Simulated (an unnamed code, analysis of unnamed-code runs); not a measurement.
# V_O (site 2) (0) in a 64-atom cell of Li3VO4 (Pmn2_1), part 2 of 2

How does the lattice of Li3VO4 (Pmn2_1) respond to V_O (site 2) at charge 0, and which states lie at the filling edge? The model is a cell of 64 host atoms with 1 O taken out.

unnamed code; plane-wave PAW DFT, r2SCAN; relaxation and single points of a defect supercell.

So far: Set-up; Geometry, r2SCAN.

## (3) Levels and charges at this geometry

Level of this step: plane-wave PAW DFT, r2SCAN; single point of a neutral defect supercell on the structure relaxed with r2SCAN (unnamed code).

This run also reports how far each state near the gap is spread.

The input, q0.point/input.yaml:

```yaml
crystal:
  checkpoint: "../q0.relax_smeared.run"
  host: checkpoint
basis:
  ecutwfc: 500
  xc_grid: 2
hamiltonian:
  xc: r2scan
kpoints:
  mp_grid: { grid: [1, 1, 1] }
scf:
  occupations: { method: fermi_dirac, width: 0.01 }
  max_iter: 80
output:
  forces: true
  eigenvalues: true
  charged_corrections:
    epsilon: [3.25, 3.13, 3.33]
    static_epsilon: [6.65, 6.29, 7.7]
    defect_position: [0.370267, 0.554611, 0.315656]
  eigenstates: { localisation: true }
  populations: true
  band_densities: [{ bands: [v1, v1] }, { bands: [c1, c1] }]
  write_density: true
  write_potential: true
  volumetric_format: npy
checkpoint:
  read: "../q0.relax_smeared.run"
  write: "../q0.point.run"
  compress: false
  write_wavefunctions: false
  write_every: 100000
```

Command:

```bash
> dft run input.yaml --threads 4 --pin off --max-ram 7536MiB --backend cpu --events-out ev --progress --plain --runs-dir out
```

Numbers of over 12 decimals in the logs are rounded to 6 here.

Log:

```text
[...]
crystal.checkpoint: the structure is that of <dir>, a `relax` run, at its step 7: its result, under r2scan at a charge of 0 e; 63 atoms read, 0 with a starting moment; crystal.structure_sha256 for this input is
[...]
Crystal: 63 atoms, lattice volume = 669.959 Å³
Basis set: ecut = 500 eV, 16981 PW (Γ), exchange–correlation on 144×144×144 points (8 copies of the dense FFT grid, shifted against one another)
Bands: 244, of which v1, the nominal top of the filled ones, is band 181 counted from 1 (180 counted from 0)
Symmetry: 1 space group operations
[...]
k-points: 1
[...]
SCF iter   1: F=—  HF=-45962.877042 eV  |F-HF|=—  |Δ(HF+E_count)|=         —  Δρ=2.13e-6  dr2=3.67e-8  dr2_τ=2.88e-9  ethr=3.20e-11  ⟨swp⟩=4.0  Hψ=609  notcnv=0
[...]
SCF iter   2: F=-45962.877042 eV  HF=-45962.877042 eV  |F-HF|=3.40e-8  |Δ(HF+E_count)|=   1.11e-9  Δρ=2.19e-6  dr2=3.80e-8  dr2_τ=3.03e-9  ethr=1.01e-11  ⟨swp⟩=6.0  Hψ=1088  notcnv=0
SCF 1 converged in 2 iterations: F = -45962.877042 eV  dr2 = 3.80e-8
[...]
SCF converged after 2 iterations
Free energy (F): -45962.877042 eV
[...]
Internal energy: -45962.877042 eV  (E = F + TS)
E sigma→0 (E₀):  -45962.877042 eV
Fermi energy:    6.418465 eV
[...]
--- Forces (eV/Å), atoms counted from 1 ---
  atom   1  Li     0.00085248     0.00024980    -0.00137933
  atom   2  Li    -0.00010423    -0.00037019    -0.00152829
  [... 2 atoms left out ...]
  atom   5  Li     0.00187662     0.00112872     0.00022683
  [... 4 atoms left out ...]
  atom  10  Li    -0.00121106     0.00142009     0.00052843
  [... 6 atoms left out ...]
  atom  17  Li     0.00031386    -0.00090478    -0.00357444
  [... 2 atoms left out ...]
  atom  20  Li    -0.00106049    -0.00200160     0.00061206
  [... 9 atoms left out ...]
  atom  30  V      0.00054987    -0.00328627     0.00094438
  [... 7 atoms left out ...]
  atom  38  O     -0.00190546     0.00040118    -0.00015505
  [... 5 atoms left out ...]
  atom  44  O     -0.00201134    -0.00066975    -0.00158791
  atom  45  O     -0.00079644     0.00230213     0.00133137
  [... 4 atoms left out ...]
  atom  50  O      0.00112762     0.00203582     0.00184902
  [... 11 atoms left out ...]
  atom  62  O     -0.00021099     0.00408922    -0.00260297
  [... 1 atom left out ...]
  max |Σ_I F_I| component: 3.80e-4 eV/Å
--- Band table (eV) ---
[...]
--- Löwdin populations: 63 sites ---
  site symbol       q [e]
     0     Li      2.2489
     1     Li      2.2515
  [... 2 atoms left out ...]
     4     Li      2.2922
  [... 4 atoms left out ...]
     9     Li      2.2922
  [... 6 atoms left out ...]
    16     Li      2.2607
  [... 2 atoms left out ...]
    19     Li      2.2801
  [... 9 atoms left out ...]
    29      V     12.0322
  [... 7 atoms left out ...]
    37      O      6.8617
  [... 5 atoms left out ...]
    43      O      6.8743
    44      O      6.8942
  [... 4 atoms left out ...]
    49      O      6.8942
  [... 11 atoms left out ...]
    61      O      6.8835
  [... 1 atom left out ...]
  spilling = 0.005947 (of n_electrons = 362.000000)
--- Band densities, each state counted as filled ---
  window                                       electrons  max residual (eV)  cut levels
  bands: [v1, v1]                               2.000000            8.1e-10           0
  bands: [c1, c1]                               2.000000             1.1e-4           0
```

Run time: 4.2 s. Hardware: 4 threads of Intel Xeon Platinum 8488C (Sapphire Rapids), shared host; peak memory 1.1 GiB; 15 s of CPU time.

From eigenstates.tsv, first k-point; energies on the run's zero. The participation number counts the atoms that a state is spread over, of 63; bands count from 0.

```
spin  band  energy (eV)  occupation  participation  largest share on  share
both   175        2.465        2.00           22.1               O43   0.08
both   176        2.505        2.00           16.1               O63   0.12
both   177        2.545        2.00           18.9               O51   0.09
both   178        2.553        2.00           29.0               O55   0.07
both   179        2.611        2.00           13.3               O45   0.15
both   180        5.733        2.00            2.6               V30   0.61
both   181        7.109        0.00           10.3               V27   0.18
both   182        7.113        0.00            8.1               V32   0.28
both   183        7.151        0.00            8.0               V27   0.22
both   184        7.161        0.00            7.9               V31   0.27
both   185        7.165        0.00            7.5               V28   0.22
```

Under r2SCAN at the zone centre alone, the highest filled state is spread over 3 of 63 atoms, and the lowest empty one, 1.38 eV above it, is spread over 10 of 63 atoms.

Löwdin populations of the atoms near the centre, and their excess over far atoms of the same element, which can also hold differences between inequivalent host sites (the log counts sites from 0):

```
atom  distance from the centre (Å)  electrons  excess
 V30                          1.92     12.032   0.453
Li10                          2.06      2.292   0.043
 Li5                          2.08      2.292   0.043
Li20                          2.17      2.280   0.031
 O62                          2.79      6.883   0.032
 O50                          2.83      6.894   0.042
 O45                          2.84      6.894   0.042
Li17                          2.97      2.261   0.012
```

Smooth density of the highest filled band in the bc plane at fractional x = 0.370, through the centre, with atoms of Li and O within 0.45 Å of it.

Ten steps, logarithmic in the rise over the least value, from '0' (0.000 Å⁻³) to '9' (0.090 Å⁻³), each cell a mean:
```
000000000000000000000000000
000000000000000000000000000
000000000000000000000000000
000000000000000000000000000
000000000000000000000000000
000000000000000000000000000
000000000000000000000000000
000000000000000000000000000
000000000000000000000011000
000000000000000010001210000
000000000000000011003541000
000000000001223222202431000
000000000013445555431000000
000000000124567777653210000
000000000135678888765321000
000000000146789999875421000
000000000146789999875421000
000000001146789999864310000
000000000136788998653100000
000000000024677776531000000
000000001113456654200000000
000000014511344432000000000
000000114510123221000000000
000000101100011100000000000
```
Columns run along b (9.6 Å), rows up along c (9.6 Å). Atoms in or near the plane, at fractional coordinates: Li at (0.13, 0.46), Li at (0.63, 0.96), Li at (0.37, 0.29), Li at (0.88, 0.79), Li at (0.13, 0.04), Li at (0.63, 0.55), Li at (0.38, 0.71), Li at (0.88, 0.21), O at (0.32, 0.09), O at (0.83, 0.59), O at (0.05, 0.82).

Smooth density of the lowest empty band in the bc plane at fractional x = 0.370, through the centre, with atoms of Li and O within 0.45 Å of it.

Values in units of 1e-2 Å⁻³, 13 rows by 16 columns, each cell a mean:
```
0.1 0.0 0.1 0.2 0.2 0.0 0.0 0.0 0.2 0.2 0.0 0.0 0.0 0.0 0.0 0.0
0.3 0.1 0.0 0.0 0.0 0.0 0.0 0.0 0.2 0.1 0.0 0.0 0.0 0.0 0.0 0.1
0.3 0.8 0.0 0.0 0.0 0.0 0.0 0.0 0.0 0.0 0.0 0.0 0.0 0.0 0.0 0.1
0.0 0.1 0.0 0.0 0.0 0.0 0.0 0.0 0.0 0.0 0.0 0.0 0.0 0.1 0.1 0.0
0.0 0.0 0.0 0.0 0.2 0.2 0.0 0.0 0.0 0.0 0.0 0.1 0.1 1.1 0.4 0.0
0.0 0.0 0.0 0.1 0.4 0.2 0.0 0.0 0.0 0.0 0.1 0.5 1.1 2.0 0.4 0.0
0.0 0.0 0.0 0.0 0.1 0.0 0.0 0.0 0.0 0.0 0.1 0.3 0.4 0.0 0.0 0.0
0.0 0.0 0.0 0.0 0.0 0.0 0.0 0.0 0.0 0.0 0.0 0.0 0.0 0.0 0.0 0.1
0.1 0.0 0.0 0.0 0.0 0.0 0.0 0.0 0.0 0.0 0.0 0.0 0.0 0.0 0.1 0.3
0.0 0.0 0.0 0.0 0.0 0.0 0.0 0.0 0.0 0.0 0.0 0.0 0.0 0.0 0.1 0.1
0.0 0.0 0.0 0.0 0.2 0.4 0.1 0.0 0.0 0.0 0.0 0.0 0.0 0.0 0.0 0.0
0.0 0.0 0.0 0.1 0.5 1.3 0.2 0.0 0.0 0.0 0.0 0.0 0.2 0.1 0.0 0.0
0.0 0.0 0.1 0.6 2.3 0.5 0.0 0.0 0.0 0.0 0.0 0.1 0.1 0.0 0.0 0.0
```
Columns run along b (9.6 Å), rows up along c (9.6 Å). Atoms in or near the plane, at fractional coordinates: Li at (0.13, 0.46), Li at (0.63, 0.96), Li at (0.37, 0.29), Li at (0.88, 0.79), Li at (0.13, 0.04), Li at (0.63, 0.55), Li at (0.38, 0.71), Li at (0.88, 0.21), O at (0.32, 0.09), O at (0.83, 0.59), O at (0.05, 0.82).

Electrostatic potential energy in the bc plane at fractional x = 0.370, through the centre, with atoms of Li and O within 0.45 Å of it. With pseudopotentials it is smooth inside the atoms' cores, unlike the true potential.

Values in eV, 13 rows by 16 columns, each cell a mean:
```
  5  -1   4   9   9   8   8   9   7  -5 -18  -2   8   9   9   8
 -6 -10   7   9   9   9   8   8   8   6   5   8   8   7   6   8
-22 -20   5   9   8   5  -2   3   8   9   9   9   5 -10  -6   4
  4   5   8   8   8  -4 -20  -4   8   9   9   8   5  -5   0   8
  9   9   8   9   7   5   1   6   8   8   7   8   3   0   8   9
  9   7   4   6   8   9   9   9   5  -8  -6   5 -19 -19   6   9
  8  -3 -19  -3   8   9   9   8   3 -10  -3   7   2   3   8   8
  7   1  -6   4   8   8   8   8   7   7   8   9   9   9   9   8
  8   8   8   9   7   0   2   7   9   9   9   9   9   8   7   7
  8   9   9   8   0 -17  -5   7   9   9   9   9   8   0 -15  -3
  8   9   9   8   6   2   6   9   9   9   9   9   8  -1 -12   1
  8   5   5   7 -10 -12   7   9   9   9   8   8   8   8   7   8
  3 -14  -6   5 -14 -10   7   9   8   3  -7   2   8   9   9   8
```
Columns run along b (9.6 Å; values clipped at the 3rd and 97th percentile), rows up along c (9.6 Å). Atoms in or near the plane, at fractional coordinates: Li at (0.13, 0.46), Li at (0.63, 0.96), Li at (0.37, 0.29), Li at (0.88, 0.79), Li at (0.13, 0.04), Li at (0.63, 0.55), Li at (0.38, 0.71), Li at (0.88, 0.21), O at (0.32, 0.09), O at (0.83, 0.59), O at (0.05, 0.82).

From the caveats of place-levels on the r2SCAN run of this state at the zone centre alone, each cut to its opening words:

- charge 0: its only k-point is the zone centre, where a defect's energies can be off by tenths of an eV or more

## (4) Summary of results

| Item | Value |
| --- | --- |
| charge | 0 |
| total moment | none, the run has no spin polarisation |
| energy gained in the first finished relaxation of this state as set up | 3.27 eV, from the randomly displaced start |
| largest displacement from the ideal sites | 0.21 Å |
| atoms nearest to the centre | V 1.92, Li 2.06, Li 2.08, Li 2.17, O 2.79, O 2.83, O 2.84 Å |
| highest filled state at the first k-point | spread over 3 of 63 atoms |
| lowest empty state at the first k-point | 1.38 eV above it, spread over 10 of 63 atoms |

What this shows: At charge 0 the cell relaxes by 3.27 eV from its start (a figure that depends in part on that start) in its first finished relaxation; after the last one (r2SCAN) atoms stand up to 0.21 Å from the ideal sites; at the first k-point the highest filled state is spread over 3 of 63 atoms and the lowest empty one lies 1.38 eV above it. place-levels (r2SCAN) holds charge 0 at 0 μB, and puts (+1/0) at 3.07 eV above the valence top, with a gap of 4.45 eV. The energy fell by 3.272 eV from the randomly displaced start; against the sites as typed, V30 ends farthest off, by 0.21 Å, once the mean shift is taken out. Limits: sampling at the zone centre alone can move energies of charged and open-shell states by tenths of an eV or more in cells of this size; r2SCAN makes the gap too small and tends to spread out bound carriers.

[Logs are printed without paths, hosts, clocks, repeated set-up lines and the standing remarks that a program may print on its own settings, such as how far it seeks lower states.]

[Hosts, paths, dates, database ids (printed as entryN), source tags and the programs' standing remarks are cut or masked in the printed files.]

[A defect's name tells the site on which it was built; relaxed atoms can leave that site.]

[For some hosts the program warned that the k-mesh of the response run may be too coarse for force constants and the static dielectric constant; such warnings are not shown here.]
